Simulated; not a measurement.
## Charge state −1 of V_B (site 2) in B (R-3m)

Wanted: the geometry of V_B (site 2) at charge −1 in B (R-3m), and the states that it brings. We take a cell of 96 host atoms with 1 B taken out.

Method: plane-wave PAW DFT, PBEsol and r2SCAN; relaxation and single points of a defect supercell at fixed charge in a uniform background.

### 1. Set-up

The cell holds 95 atoms: 95 B. Its edges and angles: a = 10.057 Å, b = 10.057 Å, c = 10.057 Å, α = 58.0°, β = 58.0°, γ = 58.0°. It derives from B (space group R-3m). Nearest the centre at fractional (0.611, 0.611, 0.315): B58 at 1.77 Å, B35 at 1.77 Å, B74 at 1.79 Å, B29 at 1.79 Å, B52 at 1.79 Å, B80 at 1.99 Å, B79 at 1.99 Å, B36 at 2.67 Å. The cell carries charge −1.

Screening for the image-charge correction: ε∞ = (10.40, 10.40, 7.74), ε0 = (10.58, 10.58, 7.78), from a response run on this crystal (DFPT, PBEsol) at that run's own cell.

The cell's shortest repeat is 9.8 Å.

Spin is on, and the cell's moment is fixed at 2 μB.

### 2. Geometry, PBEsol

Each atom starts 0.05 Å or so off its site in a random direction: a symmetric start keeps its symmetry, and would miss off-centre moves and Jahn–Teller distortions. Forces are taken at one point at (¼, ¼, ¼). The cell holds 1 electron more than the neutral one, with a uniform background that keeps it neutral on the whole. The moment is locked at 2 μB to get this spin state; other moments, where tried, are runs of their own.

Contents of qm1_M2.relax/input.yaml:

```yaml
crystal:
  lattice:
    - [2.43814393, 1.40766305, 4.16643309]
    - [-2.43814393, 1.40766305, 4.16643309]
    - [0.0, -2.8153261, 4.16643309]
  atoms:
    - { symbol: B, position: [0.01061714, 0.65382302, 0.01061714] }
    - { symbol: B, position: [0.01061714, 0.01061714, 0.65382302] }
    - { symbol: B, position: [0.65382302, 0.01061714, 0.01061714] }
    - { symbol: B, position: [0.34617698, 0.98938286, 0.98938286] }
    - { symbol: B, position: [0.98938286, 0.34617698, 0.98938286] }
    - { symbol: B, position: [0.98938286, 0.98938286, 0.34617698] }
    - { symbol: B, position: [0.22158835, 0.62980812, 0.22158835] }
    - { symbol: B, position: [0.22158835, 0.22158835, 0.62980812] }
    - { symbol: B, position: [0.62980812, 0.22158835, 0.22158835] }
    - { symbol: B, position: [0.37019188, 0.77841165, 0.77841165] }
    - { symbol: B, position: [0.77841165, 0.37019188, 0.77841165] }
    - { symbol: B, position: [0.77841165, 0.77841165, 0.37019188] }
  supercell: [2, 2, 2]
  defects: [{ vacancy: 79 }]
total_charge: -1
basis:
  ecutwfc: 420
  xc_grid: 2
hamiltonian:
  xc: pbesol
  pseudopotentials: { kind: paw, paw: { folder: soft_1 }, xc_functional: pbe }
kpoints:
  mp_grid: { grid: [1, 1, 1], shift: [0.25, 0.25, 0.25] }
magnetization:
  spin_polarized: true
  initial_magnetization: 2
  spin_locking: { lock_magnetization: hard }
scf:
  occupations: { method: fixed }
  max_iter: 80
output:
  forces: true
  charged_corrections: { epsilon: [10.4, 10.4, 7.74], static_epsilon: [10.58, 10.58, 7.78] }
relax:
  f_tol: 0.02
  max_steps: 80
  random_displacement: { amplitude: 0.05, seed: 3873 }
checkpoint:
  write: "../qm1_M2.relax.run"
  compress: false
  write_wavefunctions: true
  write_every: 100000
```

On the command line:

```sh
$ dft run input.yaml --threads 4 --pin off --max-ram 7536MiB --backend cpu --events-out ev --progress --plain --runs-dir out
```

Numbers of over 12 decimals in the logs are rounded to 6 here.

The log of the run:

```text
[... repeated set-up lines and file paths are left out, and long positions are rounded to six places ...]
Engine: dft, x86_64-unknown-linux-gnu
Pseudopotentials: kind: paw
Pseudopotential: B, paw, valence charge 3, recommended cutoff 420 eV (normal), soft_1/B.paw
Functional definition: PBEsol
  exchange = pbesol_x
  correlation = pbesol_c
Crystal: 95 atoms, lattice volume = 686.379 Å³
Basis set: ecut = 420 eV, 13449 PW (Γ), exchange–correlation on 144×144×144 points (8 copies of the dense FFT grid, shifted against one another)
Bands: 239, of which v1, the nominal top of the filled ones, is band 143 counted from 1 (142 counted from 0)
Symmetry: 1 space group operations
k-points: 1
Non-local potential: B, projectors of the file, l = 0: 2, l = 1: 2, l = 2: 1
PAW form: soft (Blöchl's): semilocal exchange-correlation on the pseudo side does not see the compensation charge
PAW frozen core: B, regenerated for the run's functional, and the local potential with it (the file was generated under x = pbe(κ = 0.804, μ = 0.219515), c = pbe(β = 0.066725))
PAW one-centre angular grid: B, 110 points (default); XC on 64 Gauss nodes
Initial density: superposition of atomic densities (chi_scale 0.1, normalization cell)
Starting moments: Σ|m| = 2 μB on 95 of 95 sites
Initial wavefunctions: pseudopotential atomic-orbital guess
Functional: x = pbesol(κ = 0.804, μ = 0.123457), c = pbesol(β = 0.046)
SCF iter   1: F=—  HF=-14520.458610 eV  |F-HF|=—  |Δ(HF+E_count)|=         —  Δρ=4.71e-2 (↑4.71e-2 ↓4.71e-2)  dr2=9.14e1  dr2_m=9.90e-2  M=2.000 μB ∫|m|=2.000 μB  β_m=0.30  ethr=3.10e-3  ⟨swp⟩=4.5  Hψ=1964  notcnv=0  defer=184
preconditioner: auto → Resta (q_TF=auto, 2.358 Å⁻¹)  ε∞=4.5  [insulator: Δε(μ)=0.456 eV  Ē_g=12.864 eV  n_scr=168 (ndim 8)  ℏωp=24.0 eV  f_vac=0.000  ε∞_Penn≈4.5]
spin=Collinear: Resta preconditioning applied to the charge; magnetization (m = ρ↑ − ρ↓) channel mixes plain (no charge-response kernel on spin).
SCF iter   2: F=—  HF=-14503.560395 eV  |F-HF|=—  |Δ(HF+E_count)|=    1.69e1  Δρ=3.33e-2 (↑3.33e-2 ↓3.32e-2)  dr2=4.39e1  dr2_m=5.10e-2  M=2.000 μB ∫|m|=2.005 μB  β_m=0.64  ethr=3.10e-3  ⟨swp⟩=2.0  Hψ=698  notcnv=0  defer=184
SCF iter   3: F=—  HF=-14487.769516 eV  |F-HF|=—  |Δ(HF+E_count)|=    1.58e1  Δρ=3.90e-3 (↑3.90e-3 ↓3.82e-3)  dr2=5.79e-1  dr2_m=6.64e-4  M=2.000 μB ∫|m|=2.073 μB  β_m=0.78  ethr=3.10e-3  ⟨swp⟩=3.0  Hψ=609  notcnv=0  defer=186
SCF iter   4: F=—  HF=-14487.648242 eV  |F-HF|=—  |Δ(HF+E_count)|=   1.21e-1  Δρ=9.90e-4 (↑9.71e-4 ↓9.90e-4)  dr2=5.26e-2  dr2_m=3.80e-5  M=2.000 μB ∫|m|=2.089 μB  β_m=0.85  ethr=2.02e-4  ⟨swp⟩=2.0  Hψ=703  notcnv=0  defer=188
SCF iter   5: F=—  HF=-14487.653979 eV  |F-HF|=—  |Δ(HF+E_count)|=   5.74e-3  Δρ=4.04e-4 (↑3.58e-4 ↓4.04e-4)  dr2=1.20e-2  dr2_m=2.81e-5  M=2.000 μB ∫|m|=2.093 μB  β_m=0.84  ethr=1.84e-5  ⟨swp⟩=2.0  Hψ=565  notcnv=0  defer=188
SCF iter   6: F=—  HF=-14487.654742 eV  |F-HF|=—  |Δ(HF+E_count)|=   7.64e-4  Δρ=1.31e-4 (↑1.31e-4 ↓1.28e-4)  dr2=7.20e-4  dr2_m=7.55e-7  M=2.000 μB ∫|m|=2.094 μB  β_m=0.92  ethr=4.19e-6  ⟨swp⟩=2.0  Hψ=458  notcnv=0  defer=188
SCF iter   7: F=—  HF=-14487.655285 eV  |F-HF|=—  |Δ(HF+E_count)|=   5.43e-4  Δρ=3.31e-5 (↑3.31e-5 ↓3.26e-5)  dr2=7.46e-5  dr2_m=5.00e-8  M=2.000 μB ∫|m|=2.094 μB  β_m=0.91  ethr=2.52e-7  ⟨swp⟩=2.0  Hψ=683  notcnv=0  defer=179
SCF iter   8: F=-14487.655299 eV  HF=-14487.655302 eV  |F-HF|=2.85e-6  |Δ(HF+E_count)|=   1.72e-5  Δρ=1.05e-5 (↑1.04e-5 ↓1.05e-5)  dr2=7.16e-6  dr2_m=4.19e-9  M=2.000 μB ∫|m|=2.094 μB  ethr=3.50e-9  ⟨swp⟩=4.0  Hψ=1224  notcnv=0
SCF 1 converged in 8 iterations: F = -14487.655299 eV  dr2 = 7.16e-6
  greatest PAW one-centre occupation: 0.561 electrons in one spin orbital (limit 2), on the B atom at site 25 (counted from 0), in its partial waves of l = 0
relax step   1: F+E_penalty+E_count = -14487.65529916 eV  Δ(F+E_penalty+E_count) = +0.000e0 eV  max|allowed force component| = 2.664e0 eV/Å  Δτ_max = 0.0000 Å  (8 SCF iters, dr2 threshold 1.00e-5 eV, accepted)
[... the SCF cycles and remarks between the steps are left out from here to the last step ...]
relax step   2: F+E_penalty+E_count = -14489.81699871 eV  Δ(F+E_penalty+E_count) = -2.162e0 eV  max|allowed force component| = 1.392e0 eV/Å  Δτ_max = 0.0962 Å  (5 SCF iters, dr2 threshold 1.00e-4 eV, accepted)
relax step   3: F+E_penalty+E_count = -14490.42691973 eV  Δ(F+E_penalty+E_count) = -6.099e-1 eV  max|allowed force component| = 1.538e0 eV/Å  Δτ_max = 0.2000 Å  (6 SCF iters, dr2 threshold 1.00e-4 eV, accepted)
relax step   4: F+E_penalty+E_count = -14490.61511167 eV  Δ(F+E_penalty+E_count) = -1.882e-1 eV  max|allowed force component| = 1.500e0 eV/Å  Δτ_max = 0.1620 Å  (6 SCF iters, dr2 threshold 1.00e-4 eV, accepted)
relax step   5: F+E_penalty+E_count = -14490.74936400 eV  Δ(F+E_penalty+E_count) = -1.343e-1 eV  max|allowed force component| = 1.502e-1 eV/Å  Δτ_max = 0.0625 Å  (5 SCF iters, dr2 threshold 1.00e-4 eV, accepted)
relax step   6: F+E_penalty+E_count = -14490.75209764 eV  Δ(F+E_penalty+E_count) = -2.734e-3 eV  max|allowed force component| = 2.767e-2 eV/Å  Δτ_max = 0.0077 Å  (5 SCF iters, dr2 threshold 1.41e-6 eV, accepted)
SCF iter   1: F=—  HF=-14490.752263 eV  |F-HF|=—  |Δ(HF+E_count)|=         —  Δρ=8.19e-5 (↑8.19e-5 ↓8.02e-5)  dr2=1.93e-4  dr2_m=5.04e-7  M=2.000 μB ∫|m|=2.093 μB  β_m=0.30  ethr=8.34e-7  ⟨swp⟩=4.0  Hψ=892  notcnv=0  defer=188
SCF iter   2: F=—  HF=-14490.752235 eV  |F-HF|=—  |Δ(HF+E_count)|=   2.76e-5  Δρ=5.57e-5 (↑5.57e-5 ↓5.46e-5)  dr2=7.28e-5  dr2_m=2.62e-7  M=2.000 μB ∫|m|=2.093 μB  β_m=0.56  ethr=6.76e-8  ⟨swp⟩=1.0  Hψ=494  notcnv=0  defer=176
SCF iter   3: F=—  HF=-14490.752399 eV  |F-HF|=—  |Δ(HF+E_count)|=   1.64e-4  Δρ=9.91e-6 (↑9.91e-6 ↓9.79e-6)  dr2=1.63e-6  dr2_m=1.64e-8  M=2.000 μB ∫|m|=2.093 μB  β_m=0.67  ethr=2.54e-8  ⟨swp⟩=2.0  Hψ=514  notcnv=0  defer=176
iter 4 did not close the SCF: its close was put off for a magnetic moment that had not settled (scf_convergence_deferred on its scf_iter line)
SCF iter   4: F=-14490.752399 eV  HF=-14490.752399 eV  |F-HF|=2.29e-8  |Δ(HF+E_count)|=   3.52e-7  Δρ=1.47e-6 (↑1.46e-6 ↓1.47e-6)  dr2=5.91e-8  dr2_m=8.68e-10  M=2.000 μB ∫|m|=2.093 μB  β_m=0.73  ethr=3.50e-11  ⟨swp⟩=3.0  Hψ=1360  notcnv=0
SCF iter   5: F=-14490.752399 eV  HF=-14490.752399 eV  |F-HF|=1.21e-9  |Δ(HF+E_count)|=   2.13e-9  Δρ=4.18e-7 (↑4.15e-7 ↓4.18e-7)  dr2=5.35e-9  dr2_m=8.97e-11  M=2.000 μB ∫|m|=2.093 μB  ethr=2.07e-11  ⟨swp⟩=2.0  Hψ=1052  notcnv=0
SCF 7 converged in 5 iterations: F = -14490.752399 eV  dr2 = 5.35e-9
relax step   7: F+E_penalty+E_count = -14490.75239899 eV  Δ(F+E_penalty+E_count) = -3.013e-4 eV  max|allowed force component| = 9.073e-3 eV/Å  Δτ_max = 0.0019 Å  (5 SCF iters, accepted)
NSCF: frozen V_eff on 1 k-points
the band table was solved once a step of the walk had ended and its energy, with any forces and stress, was formed, with the checks that follow a solve (2515 applications of the Hamiltonian). They found nothing against the state; [...]
SCF converged after 5 iterations
Magnetization: 2.0000 μB (144.0000 up, 142.0000 down)
Absolute magnetization: 2.0951 μB (∫|ρ↑−ρ↓|, with the PAW one-centre terms)
Spin contamination: 0.0032 ħ² per cell (⟨S²⟩ above its minimum at these occupations)
Per-site moments (μB) at R_I (Å): [(0.00570254, 0.689751), (0.000261567, 0.687535), (0.00569045, 0.689776), [... 92 left out ...]
Free energy (F): -14490.752399 eV
Harris-Foulkes:  -14490.752399 eV  (|F-HF|=1.21e-9)
Internal energy: -14490.752399 eV  (E = F + TS)
E sigma→0 (E₀):  -14490.752399 eV
Fermi energy:    9.525536 (↑ 9.641437, ↓ 8.721711) eV
--- Per-component energies (eV) ---
  E_band       = 728.595780
  E_kinetic    = 4793.881146
  E_local      = -2644.619457  (includes V_loc(G=0)·N_el)
  E_nonlocal   = 749.901938
  E_hartree    = 890.292555
  E_xc         = -3132.009699
  E_vxc        = -3701.594663  (∫ρ·V_xc dr)
  E_paw        = -7130.299814  (= ΣΔE_a)
  E_vpaw       = -249.559125  (= ΣTr[D̂ρ^β])
  E_aug_tail   = 0.000645  (compensation charges beyond the density's cutoff)
  E_ewald      = -8019.297248
  E_core_change = 1.397536  (= ΣΔE_core)
  E_smearing   = -0.000000  (= −TS)
  E_closure    = 0.000000  (closes the sum)
  E_deformation_potential = -18.804943  (in the stress; not in F)
  Σ components = -14490.752399   (vs F -14490.752399, Δ=0.00e0)
--- Forces (eV/Å), atoms counted from 1 ---
  atom   1  B     -0.00065210    -0.00291381     0.00166771
  atom   2  B      0.00028287     0.00117880     0.00135743
  [... 26 atoms left out ...]
  atom  29  B      0.00019495     0.00137042     0.00083347
  [... 5 atoms left out ...]
  atom  35  B     -0.00389980     0.00165042    -0.00048920
  atom  36  B      0.00424780    -0.00140889    -0.00031614
  [... 2 atoms left out ...]
  atom  39  B     -0.00243243     0.00052839     0.00002699
  [... 12 atoms left out ...]
  atom  52  B     -0.00012809    -0.00099958     0.00099960
  [... 5 atoms left out ...]
  atom  58  B      0.00142496     0.00110741    -0.00123775
  [... 1 atom left out ...]
  atom  60  B      0.00031532     0.00238251    -0.00126493
  [... 13 atoms left out ...]
  atom  74  B      0.00144381    -0.00005413    -0.00041530
  [... 4 atoms left out ...]
  atom  79  B      0.00883450    -0.00028228     0.00075599
  atom  80  B     -0.00907337    -0.00110260     0.00174239
  [... 15 atoms left out ...]
  max |Σ_I F_I| component: 7.44e-6 eV/Å
--- Charged-cell corrections in eV (Makov–Payne, q = -1.000 e, ε = [10.580, 10.580, 7.780]) ---
  F (periodic)     = -14490.752399  (uncorrected; the corrections below are reported, never added to it)
  E_corr1          = +0.245165  (monopole, q²α_M/2ε̄L, of the cell on which ε is isotropic)
  F Makov-Payne    = -14490.507234  (F + E_corr1; no measured alignment; for a localised charge, not one spread in a band: unchecked)
  no potential alignment in this run, which stands beside a crystal: run the host's input off dft write-host-input, and read the two finished runs by dft place-levels (neither reads a slab, a wire or a sheet, whose cell leaves a vacuum)
--- Band table (eV) ---
  k-point 0 ↑: bands = ["-7.2141", "-6.7596", "-6.4079", "-6.3921", [... 231 left out ...] "18.6801", "18.7046", "18.7317", "18.7553"]
  k-point 0 ↓: bands = ["-7.1991", "-6.7239", "-6.3953", "-6.3839", [... 231 left out ...] "18.7093", "18.7320", "18.7659", "18.7898"]
--- Relaxed structure (7 steps of the walk, 7 accepted, 0 SCFs on fresh bases) ---
  F+E_penalty+E_count = -14490.75239899 eV   max|allowed force component| = 9.073e-3 eV/Å
  atoms:
    - { symbol: B, position: [0.000845, 0.328509, 0.009318] }
    - { symbol: B, position: [0.005919, 0.004767, 0.325949] }
    [... 26 atoms left out ...]
    - { symbol: B, position: [0.488358, 0.670398, 0.501498] }
    [... 5 atoms left out ...]
    - { symbol: B, position: [0.385747, 0.686863, 0.393189] }
    - { symbol: B, position: [0.403685, 0.872695, 0.190074] }
    [... 2 atoms left out ...]
    - { symbol: B, position: [0.327165, 0.505171, 0.505064] }
    [... 12 atoms left out ...]
    - { symbol: B, position: [0.671548, 0.487215, 0.501486] }
    [... 5 atoms left out ...]
    - { symbol: B, position: [0.688024, 0.384578, 0.393199] }
    [... 1 atom left out ...]
    - { symbol: B, position: [0.873779, 0.402580, 0.190117] }
    [... 13 atoms left out ...]
    - { symbol: B, position: [0.505797, 0.504696, 0.330414] }
    [... 4 atoms left out ...]
    - { symbol: B, position: [0.629306, 0.806622, 0.103426] }
    - { symbol: B, position: [0.807738, 0.628187, 0.103425] }
    [... 15 atoms left out ...]
```

Run time: 34 s. Hardware: 4 threads of AMD EPYC 9B45 (Zen 5), shared host; peak memory 2.1 GiB.

The steps of the relaxation:

```tsv
step	energy less that of the first step (eV)	largest force component (eV/Å)
1	0.0000	2.6643
2	-2.1617	1.3919
3	-2.7716	1.5380
4	-2.9598	1.4997
5	-3.0941	0.1502
6	-3.0968	0.0277
7	-3.0971	0.0091
```

The atoms that moved most (Å, from the sites as typed, ahead of the random displacement, the mean shift of all atoms taken out):

```tsv
atom	dx	dy	dz	length
B60	-0.146	-0.037	0.025	0.153
B36	0.146	-0.036	0.025	0.152
B80	-0.125	0.068	0.024	0.144
B79	0.125	0.068	0.025	0.144
B9	0.070	-0.051	0.007	0.087
B7	-0.070	-0.051	0.007	0.087
B29	-0.023	-0.066	-0.018	0.073
B52	0.023	-0.066	-0.018	0.073
```

The largest force component ends at 0.0091 eV/Å, within the tolerance of 0.02 eV/Å. The energy fell by 3.10 eV, counted from the randomly displaced start.

Neighbours of the ideal centre at the end:

```tsv
atom	distance (Å)
B74	1.767
B35	1.801
B58	1.810
B29	1.833
B52	1.838
B79	1.992
B80	1.997
B36	2.511
B60	2.521
```

Among the atoms that came to bonding distance: B80–B79 1.74 Å (from 1.99).

### 3. Single point

Defect states can disperse in a cell of this size, so the energy is taken again at a 2×2×2 shifted mesh, on the relaxed structure. This run also reports how far each state near the gap is spread, and the spin density at the nuclei.

The sampling is now a 2×2×2 shifted mesh.

Contents of qm1_M2.point/input.yaml:

```yaml
crystal:
  checkpoint: "../qm1_M2.relax.run"
  host: checkpoint
total_charge: -1
basis:
  ecutwfc: 420
  xc_grid: 2
hamiltonian:
  xc: pbesol
  pseudopotentials: { kind: paw, paw: { folder: soft_1 }, xc_functional: pbe }
kpoints:
  mp_grid: { grid: [2, 2, 2], shift: [0.5, 0.5, 0.5] }
magnetization:
  spin_polarized: true
  initial_magnetization: 2
  spin_locking: { lock_magnetization: hard }
scf:
  occupations: { method: fermi_dirac, width: 0.01 }
  max_iter: 80
output:
  forces: true
  eigenvalues: true
  charged_corrections:
    epsilon: [10.4, 10.4, 7.74]
    static_epsilon: [10.58, 10.58, 7.78]
    defect_position: [0.610794, 0.610794, 0.314904]
  eigenstates: { localisation: true }
  populations: true
  efg: {}
  band_densities: [{ bands: [v1, v1] }, { bands: [c1, c1] }]
  write_density: true
  write_potential: true
  volumetric_format: npy
  elf: true
checkpoint:
  read: "../qm1_M2.relax.run"
  write: "../qm1_M2.point.run"
  compress: false
  write_wavefunctions: false
  write_every: 100000
```

The log of the run:

```text
Error: inconsistent input (output.charged_corrections.static_epsilon): in a host of one element the moves of its sublattices along the charge's field cancel in the sum by which one of two constants is taken: a run that moves no atom types one constant, with [...]
```

It took 0.09 s on 4 threads; peak memory 0.098 GiB.

The input was rejected at the start.

The program's message: “Error: inconsistent input (output.charged_corrections.static_epsilon): in a host of one element the moves of its sublattices along the charge's field cancel in the sum by which one of two constants is …”

### 4. Single point, r2SCAN

r2SCAN on the same structure is run to see how far the result rests on the functional, though not on the errors that semilocal functionals share; the sampling changes too, to one point at (¼, ¼, ¼), so differences hold both changes. This run also reports how far each state near the gap is spread, and the spin density at the nuclei.

The sampling is now one point at (¼, ¼, ¼).

qm1_M2.r2scan/input.yaml, as its differences from qm1_M2.point/input.yaml of step 3:

```diff
@@ -5,9 +5,9 @@
 basis:
-  ecutwfc: 420
+  ecutwfc: 500
   xc_grid: 2
 hamiltonian:
-  xc: pbesol
-  pseudopotentials: { kind: paw, paw: { folder: soft_1 }, xc_functional: pbe }
+  xc: r2scan
+  pseudopotentials: { kind: paw, paw: { folder: soft_1 } }
 kpoints:
-  mp_grid: { grid: [2, 2, 2], shift: [0.5, 0.5, 0.5] }
+  mp_grid: { grid: [1, 1, 1], shift: [0.25, 0.25, 0.25] }
 magnetization:
@@ -35,4 +35,3 @@
 checkpoint:
-  read: "../qm1_M2.relax.run"
-  write: "../qm1_M2.point.run"
+  write: "../qm1_M2.r2scan.run"
   compress: false
```

The log of the run:

```text
Error: inconsistent input (output.charged_corrections.static_epsilon): in a host of one element the moves of its sublattices along the charge's field cancel in the sum by which one of two constants is taken: a run that moves no atom types one constant, with [...]
```

The job ended after 0.1 s (4 threads; peak memory 0.096 GiB).

The program refused the input before any cycle.

The program's message: “Error: inconsistent input (output.charged_corrections.static_epsilon): in a host of one element the moves of its sublattices along the charge's field cancel in the sum by which one of two constants is …”

### 5. Summary of results

```
charge                                                                 : −1
total moment                                                           : 2.00 μB, locked in the input
energy over the lowest state of this charge, uncorrected               : 0.62 eV
energy gained in the first finished relaxation of this state as set up : 3.10 eV, from the randomly displaced start
largest displacement from the ideal sites                              : 0.15 Å
atoms nearest to the centre                                            : B 1.77, B 1.80, B 1.81, B 1.83, B 1.84, B 1.99, B 2.00 Å
```

At charge −1 the cell relaxes by 3.10 eV from its start (a figure that depends in part on that start) in its first finished relaxation; after the last one (PBEsol) atoms stand up to 0.15 Å from the ideal sites. Another run of this charge, with another spin or start, lies 0.62 eV lower under PBEsol at one point at (¼, ¼, ¼), so this is not the ground state. The energy fell by 3.097 eV from the randomly displaced start; against the sites as typed, B60 ends farthest off, by 0.15 Å, once the mean shift is taken out. The character of the states at the filling edge was not obtained, because no run with that analysis finished for this charge. Keep in mind: one k-point off the zone centre stands for the whole zone; PBEsol makes the gap too small and tends to spread out bound carriers.

[Logs are printed without paths, hosts, clocks, repeated set-up lines and the standing remarks that a program may print on its own settings, such as how far it seeks lower states.]

[Hosts, paths, dates, database ids (printed as entryN), source tags and the programs' standing remarks are cut or masked in the printed files.]

[A defect's name tells the site on which it was built; relaxed atoms can leave that site.]

[For some hosts the program warned that the k-mesh of the response run may be too coarse for force constants and the static dielectric constant; such warnings are not shown here.]
